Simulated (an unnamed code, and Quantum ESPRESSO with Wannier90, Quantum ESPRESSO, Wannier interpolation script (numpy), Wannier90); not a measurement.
**Do two codes agree on the Hall response of MnAu?**

Aim: run one cell of MnAu through two programs and see how far the Hall conductivities agree.

Method: PBE, plane waves, spinors with spin–orbit coupling; Wannier interpolation, in the unnamed code, and Quantum ESPRESSO with Wannier90.

Report form: the programs' logs are mostly left out.

**1. Set-up**

The structure is cubic, space group Pm-3m (No. 221). The conventional cell has a = 3.208 Å, b = 3.208 Å, c = 3.208 Å, α = 90.00°, β = 90.00°, γ = 90.00°. Nearest to Mn lie 8 Au at 2.78 Å. Nearest to Au lie 8 Mn at 2.78 Å. Farther neighbours are not listed.

The cell is taken from the Materials Project. The cell comes from a database of computed structures and need not be a phase that has been made.

**2. SCF on spinors, the unnamed code**

Without spin–orbit coupling the anomalous Hall conductivity of a collinear magnet vanishes, so the run uses two-component states. It also sets the energy scale for the windows of the Wannier step. With the coupling on, the direction of the moments lowers the symmetry and decides which components may be finite. A path through the zone is solved too, as a test for the model.

Starting order: parallel moments, majority spin along (0.00, 0.00, 1.00).

input.yaml reads:

```yaml
crystal:
  lattice:
    - [3.20775807, 0.0, 0.0]
    - [0.0, 3.20775807, 0.0]
    - [0.0, 0.0, 3.20775807]
  atoms:
    - { symbol: Mn, position: [0.5, 0.5, 0.5], spin: 3.5, spin_axis: [0.0, 0.0, 1.0] }
    - { symbol: Au, position: [0.0, 0.0, 0.0] }
kpoints:
  mp_grid: { grid: [7, 7, 7] }
  band_path:
    path:
      - [0.0, 0.0, 0.0]
      - [0.0, 0.5, 0.0]
      - [0.5, 0.5, 0.0]
      - [0.0, 0.0, 0.0]
      - [0.5, 0.5, 0.5]
      - [0.0, 0.5, 0.0]
    npoints: 15
scf:
  occupations: { method: fermi_dirac, width: 0.05 }
  n_extra_bands: 20
  max_iter: 120
hamiltonian:
  xc: pbe
  pseudopotentials: { kind: nc_fr }
magnetization:
  noncollinear: true
  spin_orbit: true
basis:
  ecutwfc: 1040.0
output:
  write_bands: true
  eigenvalues: true
checkpoint:
  write: ck
```

On the command line:

```bash
$ dft run input.yaml --threads 2 --pin off --max-ram 6144MiB --backend cpu --events-out ev --progress --plain --runs-dir out
```

Wall time 58 s (2 threads of Arm Neoverse V2, shared host); peak memory 0.71 GiB.

Numbers from this step:

```
Fermi energy  : 17.54 eV
magnetization : 4.310 μB
```

The run ends ferromagnetic, in the typed pattern.

The cutoff lies under the one recommended for these potentials, to save time; total energies need not be converged at it.

**3. The Wannier set**

The dense sums are done on a tight-binding model made from this coarse mesh. The frozen window covers the Fermi energy, where the model has to be best; the outer window reaches high to give the trial orbitals states to project on.

Trial orbitals: Mn 4s, Mn 4p, Mn 3d, Au 6s, Au 6p and Au 5d (36 spinor functions). The windows are counted from the Fermi energy of the run before: outer to 38.4 eV above it, frozen to 3.0 eV.

input.yaml, the sections that differ from step 2:

```yaml
kpoints:
  mp_grid: { grid: [7, 7, 7] }
checkpoint:
  read: ck
  post_process_only: true
output:
  wannier:
    kmesh: [4, 4, 4]
    projections:
      - { species: Mn, l: s, shell: 4 }
      - { species: Mn, l: p, shell: 4 }
      - { species: Mn, l: d, shell: 3 }
      - { species: Au, l: s, shell: 6 }
      - { species: Au, l: p, shell: 6 }
      - { species: Au, l: d, shell: 5 }
    seedname: w
    disentanglement: { window: [8.08, 55.92], frozen_window: [8.08, 20.54] }
# crystal, scf, hamiltonian, magnetization, basis: as in step 2
```

Elapsed: 1.9 min, on 2 threads; peak memory 1 GiB; 3.8 min of CPU time.

The run warns that some states missed the solver's threshold; the test on the path below shows whether that reached the model.

The run wrote the overlaps, projections and energies for the next step.

**4. Sums over the zone**

Now the model is summed over the zone. Several meshes show the convergence; the finer ones use the symmetry of the state to skip equivalent points.

A script picks the subspace from the projections, lowers the spread by a short descent, and takes spin and orbital operators from the orthonormalised projections. Pairs of states closer than 0.02 eV are damped in the spin and orbital sums (the key broadening serves the optics alone). Meshes are rounded to multiples of the Wannier mesh, and the results are averaged over the point group, which imposes its zeros and equalities. The tops of the windows are set anew from the energies on the Wannier mesh. The key l_leaves_out drops the listed p shells from the orbital operator. Vectors are given as (σ_yz, σ_zx, σ_xy). The axis is that of the majority spin, which the programs print as a positive magnetization (up less down electrons); the magnetic moment of electrons points against their spin, so papers that count along it give the other sign.

berry.in reads:

```
seed = w
model = projections
fermi_energy = 17.53824
temperature = 300
threads = 2
electrons = 18
moments = -0.000 0.000 3.770  -0.000 0.000 0.159
meshes = 20 20 20  44 44 44  64 64 64
reduce_mesh = true
outer_window = 8.08 55.73
frozen_window = 8.08 20.54
subspace_iterations = 15
spread_steps = 150
start = atomic
l_leaves_out = 2 5  # p shells of the metals
broadening = 0.1
plane = -0.0 -0.5 -0.5  0 1 0  0 0 1
plane_points = 61
node_window = 0.2
node_mesh = 14
tight_binding_limit = true
bands_file = bands.tsv
path = 0 0 0  0 0.5 0  0.5 0.5 0  0 0 0  0.5 0.5 0.5  0 0.5 0
check_window = 1.5
```

On the command line:

```bash
$ python berry.py berry.in
```

It took 74 s on 2 threads; peak memory 0.33 GiB.

The model follows the run's bands within 1.5 eV of the Fermi energy to 22 meV r.m.s. and 252 meV at worst, inside the 50 and 400 meV that were set as limits.

On the meshes from coarse to fine the Hall conductivity along the spin axis at 300 K reads -209, -209 and -223 S/cm. The last step changes it by about 6 %.

On the meshes from coarse to fine the spin Hall component z:xy at 300 K reads 107, 102 and 100 (hbar/e) S/cm. The last step changes it by about 2 %, so at the Fermi energy the sum has settled for this model.

T = 300 K, mesh [64, 64, 64]. Anomalous Hall conductivity, xy against shift of the Fermi energy, zero at the neutral filling:

| shift of the Fermi energy (eV) | anomalous Hall conductivity, xy (S/cm) |
| --- | --- |
| -1.50 | 240 |
| -1.35 | 471 |
| -1.20 | 320 |
| -1.05 | 0.8 |
| -0.95 | -34.9 |
| -0.80 | -209 |
| -0.65 | -262 |
| -0.50 | -352 |
| -0.35 | -414 |
| -0.20 | -339 |
| -0.05 | -232 |
| 0.00 | -223 |
| 0.05 | -196 |
| 0.20 | -96.5 |
| 0.35 | -308 |
| 0.50 | -268 |
| 0.65 | -307 |
| 0.80 | -394 |
| 0.95 | 35.5 |
| 1.05 | 213 |
| 1.20 | 169 |
| 1.35 | 295 |
| 1.50 | -52.5 |

T = 300 K, mesh [64, 64, 64]. Spin Hall conductivity, z:xy against shift of the Fermi energy, zero at the neutral filling:

| shift of the Fermi energy (eV) | spin Hall conductivity, z:xy ((hbar/e) S/cm) |
| --- | --- |
| -1.50 | 517 |
| -1.35 | 453 |
| -1.20 | 390 |
| -1.05 | 426 |
| -0.95 | 434 |
| -0.80 | 382 |
| -0.65 | 306 |
| -0.50 | 235 |
| -0.35 | 168 |
| -0.20 | 136 |
| -0.05 | 98.4 |
| 0.00 | 99.8 |
| 0.05 | 107 |
| 0.20 | 179 |
| 0.35 | 285 |
| 0.50 | 272 |
| 0.65 | 152 |
| 0.80 | -78.3 |
| 0.95 | -27.8 |
| 1.05 | 43.7 |
| 1.20 | 26.1 |
| 1.35 | -3.2 |
| 1.50 | -0.4 |

**5. SCF on spinors, Quantum ESPRESSO**

The second program starts from the same cell and the same pattern of moments (typed as fractions of the valence charge, somewhat larger).

Starting order: parallel moments, majority spin along (0.00, 0.00, 1.00).

scf.in reads:

```
&control
  calculation = 'scf', prefix = 'w', outdir = './tmp', pseudo_dir = './pseudo'
/
&system
  ibrav = 0, nat = 2, ntyp = 2
  ecutwfc = 82
  occupations = 'smearing', smearing = 'fd', degauss = 0.003675
  nbnd = 55
  noncolin = .true., lspinorb = .true.
  starting_magnetization(1) = 0.350, angle1(1) = 0.0000, angle2(1) = 0.0000
/
&electrons
  conv_thr = 1e-09, mixing_beta = 0.4, mixing_mode = 'plain', electron_maxstep = 100
/
CELL_PARAMETERS angstrom
 3.20775807 0.00000000 0.00000000
 0.00000000 3.20775807 0.00000000
 0.00000000 0.00000000 3.20775807
ATOMIC_SPECIES
 Mn 1.0 Mn.upf
 Au 1.0 Au.upf
ATOMIC_POSITIONS crystal
 Mn 0.50000000 0.50000000 0.50000000
 Au 0.00000000 0.00000000 0.00000000
K_POINTS automatic
 7 7 7 0 0 0
```

On the command line:

```bash
$ OMP_NUM_THREADS=1 mpirun -n 2 pw.x -nk 2 -in scf.in > scf.out
```

This step gave:

```yaml
fermi_energy: 17.54 eV
magnetization: 0, 0, 4.31 μB
absolute_magnetization: 4.42 μB
```

The run ends ferromagnetic, in the typed pattern.

**6. Non-self-consistent run**

This interface needs every point of a uniform mesh, without symmetry, and many empty states for the outer window.

nscf.in reads:

```
&control
  calculation = 'nscf', prefix = 'w', outdir = './tmp', pseudo_dir = './pseudo', verbosity = 'low'
/
&system
  ibrav = 0, nat = 2, ntyp = 2
  ecutwfc = 82
  occupations = 'smearing', smearing = 'fd', degauss = 0.003675
  nbnd = 90
  noncolin = .true., lspinorb = .true.
  starting_magnetization(1) = 0.350, angle1(1) = 0.0000, angle2(1) = 0.0000
  nosym = .true., noinv = .true.
/
&electrons
  conv_thr = 1e-09, mixing_beta = 0.4, mixing_mode = 'plain', electron_maxstep = 100, diago_full_acc = .true.
/
CELL_PARAMETERS angstrom
 3.20775807 0.00000000 0.00000000
 0.00000000 3.20775807 0.00000000
 0.00000000 0.00000000 3.20775807
ATOMIC_SPECIES
 Mn 1.0 Mn.upf
 Au 1.0 Au.upf
ATOMIC_POSITIONS crystal
 Mn 0.50000000 0.50000000 0.50000000
 Au 0.00000000 0.00000000 0.00000000
K_POINTS crystal
64
 0.0000000000 0.0000000000 0.0000000000 0.01562500
 0.0000000000 0.0000000000 0.2500000000 0.01562500
 0.0000000000 0.0000000000 0.5000000000 0.01562500
 ... (the rest of the uniform mesh)
```

On the command line:

```bash
$ OMP_NUM_THREADS=1 mpirun -n 2 pw.x -nk 2 -in nscf.in > nscf.out
```

**7. Overlaps, projections and spin matrices**

Overlaps between neighbouring points give spreads and the position operator; the spin matrices serve the spin current.

pw2wan.in reads:

```
&inputpp
  outdir = './tmp', prefix = 'w', seedname = 'w'
  write_mmn = .true., write_amn = .true., write_spn = .true., spn_formatted = .true.
/
```

On the command line:

```bash
$ OMP_NUM_THREADS=1 mpirun -n 2 pw2wannier90.x -in pw2wan.in > pw2wannier90.out
```

**8. Subspace and localisation**

Wannier90 first disentangles the subspace, then fixes the gauge.

w.win reads:

```
num_wann = 36
num_bands = 74
exclude_bands = 1-16
dis_win_max = 56.47
dis_froz_max = 20.54
dis_num_iter = 200
dis_conv_tol = 1e-7
dis_mix_ratio = 0.8
num_iter = 200
conv_tol = 1e-6
conv_window = 4
num_print_cycles = 50
guiding_centres = true
spinors = true
spn_formatted = true
write_u_matrices = true
begin projections
f=0.500000,0.500000,0.500000:s;p;d
f=0.000000,0.000000,0.000000:s;p;d
end projections
begin unit_cell_cart
ang
 3.20775807 0.00000000 0.00000000
 0.00000000 3.20775807 0.00000000
 0.00000000 0.00000000 3.20775807
end unit_cell_cart
begin atoms_frac
Mn 0.50000000 0.50000000 0.50000000
Au 0.00000000 0.00000000 0.00000000
end atoms_frac
mp_grid = 4 4 4
begin kpoints
 0.0000000000 0.0000000000 0.0000000000
 0.0000000000 0.0000000000 0.2500000000
 0.0000000000 0.0000000000 0.5000000000
 ... (the rest of the uniform mesh)
end kpoints
```

On the command line:

```bash
$ OMP_NUM_THREADS=1 mpirun -n 2 wannier90.x w > wannier90.out
```

Numbers from this step:

- gauge-invariant spread: 25.17 Å²
- diagonal spread: 0.002550 Å²
- off-diagonal spread: 5.687 Å²
- total spread: 30.86 Å²

Interpolated by postw90 (geninterp) along a path through the zone, the model misses the run's bands near the Fermi energy by 26 meV r.m.s. (171 meV at most).

**9. Berry-phase sums**

The same sums are made on Wannier90's model.

A script takes Wannier90's subspace and gauge as they are, with no iterations of its own, and reads the exact spin matrices. Pairs of states closer than 0.02 eV are damped in the spin and orbital sums (the key broadening serves the optics alone). Meshes are rounded to multiples of the Wannier mesh, and the results are averaged over the point group, which imposes its zeros and equalities. The key l_leaves_out drops the listed p shells from the orbital operator. Vectors are given as (σ_yz, σ_zx, σ_xy). The axis is that of the majority spin, which the programs print as a positive magnetization (up less down electrons); the magnetic moment of electrons points against their spin, so papers that count along it give the other sign.

berry.in reads:

```
seed = w
model = wannier90
reduce_mesh = true
fermi_energy = 17.53857
temperature = 300
threads = 2
electrons = 18
moments = -0.000 -0.000 4.061  0.000 -0.000 0.132
meshes = 20 20 20  44 44 44  64 64 64
outer_window = 8.03 56.47
frozen_window = 8.03 20.54
l_leaves_out = 2 5  # p shells of the metals
broadening = 0.05
plane = -0.5 -0.5 -0.0  1 0 0  0 1 0
plane_points = 61
node_window = 0.2
node_mesh = 14
```

On the command line:

```bash
$ python berry.py berry.in
```

It took 65 s on 2 threads; peak memory 0.36 GiB; 2 min of CPU time.

The model follows the run's bands within 1.5 eV of the Fermi energy to 26 meV r.m.s. and 171 meV at worst, inside the 50 and 400 meV that were set as limits.

On the meshes from coarse to fine the Hall conductivity along the spin axis at 300 K reads -201, -228 and -246 S/cm. The last step changes it by about 8 %, in the same direction as the step before and not much less, so it is still drifting.

On the meshes from coarse to fine the spin Hall component z:xy at 300 K reads 117, 81 and 108 (hbar/e) S/cm. The last step changes it by about 25 %, so the sum is not converged.

**10. Side by side**

Potentials: norm-conserving in the unnamed code, norm-conserving in Quantum ESPRESSO (the same PseudoDojo files). Cutoffs 1040 and 1115.7 eV, self-consistent meshes 7×7×7 and 7×7×7, smearing 0.05 and 0.05 eV.

| quantity | unnamed code | Quantum ESPRESSO |
| --- | --- | --- |
| Hall conductivity along the spin axis (S/cm) | -223 | -246 |
| spin Hall conductivity ((hbar/e) S/cm) | 100 | 108 |
| miss along the path near the Fermi energy, r.m.s. (eV) | 0.02247 | 0.0263 |

The runs together. Table of anomalous Hall conductivity by shift of the Fermi energy, zero at the neutral filling:

| shift of the Fermi energy (eV) | unnamed code (S/cm) | Quantum ESPRESSO (S/cm) |
| --- | --- | --- |
| -1.50 | 240 | 168 |
| -1.40 | 467 | 376 |
| -1.30 | 430 | 627 |
| -1.20 | 320 | 442 |
| -1.10 | 25.1 | 162 |
| -1.00 | 3.4 | 10.2 |
| -0.90 | -84.2 | -72.1 |
| -0.80 | -209 | -196 |
| -0.65 | -262 | -269 |
| -0.55 | -328 | -318 |
| -0.45 | -367 | -362 |
| -0.35 | -414 | -420 |
| -0.25 | -373 | -456 |
| -0.15 | -323 | -398 |
| -0.05 | -232 | -277 |
| 0.00 | -223 | -246 |
| 0.05 | -196 | -204 |
| 0.15 | -65.9 | -126 |
| 0.25 | -219 | -184 |
| 0.35 | -308 | -288 |
| 0.45 | -250 | -269 |
| 0.55 | -364 | -228 |
| 0.65 | -307 | -318 |
| 0.80 | -394 | -404 |
| 0.90 | -62.4 | -100 |
| 1.00 | 131 | 167 |
| 1.10 | 211 | 457 |
| 1.20 | 169 | 201 |
| 1.30 | 204 | 142 |
| 1.40 | 230 | 317 |
| 1.50 | -52.5 | 66.8 |

**11. Size in conductance quanta**

The volume an atom is 16.50 Å³, and its cube root, d = 2.55 Å, serves as a length scale. One conductance quantum over that length gives (e²/h)/d = 3.874×10⁻⁵ S / 2.55×10⁻⁸ cm = 1519 S/cm. The computed -246 S/cm is -0.16 of that. For a sample with a resistivity of 50 μΩ cm (σ = 2×10⁴ S/cm, a value assumed for the example) the Hall angle would be -246/20000 = -1.2 %.

**12. What came out**

| Item | Value |
| --- | --- |
| Hall conductivity along the spin axis, the unnamed code | -223 S/cm |
| Hall conductivity along the spin axis, Quantum ESPRESSO | -246 S/cm |
| spin Hall conductivity, the unnamed code | 100 (hbar/e) S/cm |
| spin Hall conductivity, Quantum ESPRESSO | 108 (hbar/e) S/cm |

The Hall conductivities, -223 and -246, differ by 9.3 % of the larger, about the size of the last mesh step (19). The spin Hall conductivities, 100 and 108, differ by 7.4 % of the larger, which lies inside the last mesh step of the sums (27), so no difference between the programs is shown. In doubt for the unnamed code: the spin Hall value (on the coarsest mesh the averaging over the point group removed a part that isn't small against it). A shift of the Fermi energy by ±0.1 eV moves the largest component of the unnamed-code model between -303 and -134 S/cm, so doping, disorder or another functional can change it much. Leaving out the off-diagonal position elements (the tight-binding limit) moves the Hall vector by 7.6 %. In doubt for Quantum ESPRESSO: the spin Hall value (not converged in the mesh; on the coarsest mesh the averaging over the point group removed a part that isn't small against it). Over the scan the two curves (xy) lie furthest apart at a shift of 1.10 eV (211 against 457), which is 39 % of the larger curve's peak. Both models are summed by one script on like meshes, so this tests the states and the Wannier functions, not the sum. The spin operators differ too: projected for the unnamed code, exact for Quantum ESPRESSO. postw90, at 0 K, on coarse meshes and at the typed Fermi energy, gives a Hall vector of (-17, 12, -404) S/cm on 12×12×12 and a spin Hall component z:xy of 55.6 on 12×12×12; sums at 0 K on such meshes scatter widely, and this one lies far from the dense value. The self-consistent runs give net moments of 4.31 and 4.31 μB a cell. In the results only the spin Hall component with the spin along the moments is given; where spin–orbit splittings are small, it also hangs on the damping of close pairs (0.02 eV here). Only the intrinsic part is computed; wherever there are carriers, scattering adds side-jump and skew parts of either sign. The typed magnetic state was kept; it was not shown to be the lowest, and a real sample may order otherwise. The cell comes from a database of computed structures and need not be a phase that has been made.

[Logs and program files are shortened in this print: banners, set-up blocks, solver, clock and traceback lines can be left out without a mark of their own.]

[Logs are printed without paths, hosts, clocks, repeated set-up lines and the standing remarks that a program may print on its own settings, such as how far it seeks lower states.]

[Hosts, paths, dates, database ids (printed as entryN), source tags and the programs' standing remarks are cut or masked in the printed files.]

[Where a cell is said to come from a database of computed structures, the database is the Materials Project.]

[Lattice constants of own cells that a recipe calls measured were typed without a cited source.]

[This study's Quantum ESPRESSO runs used version 7.5.]
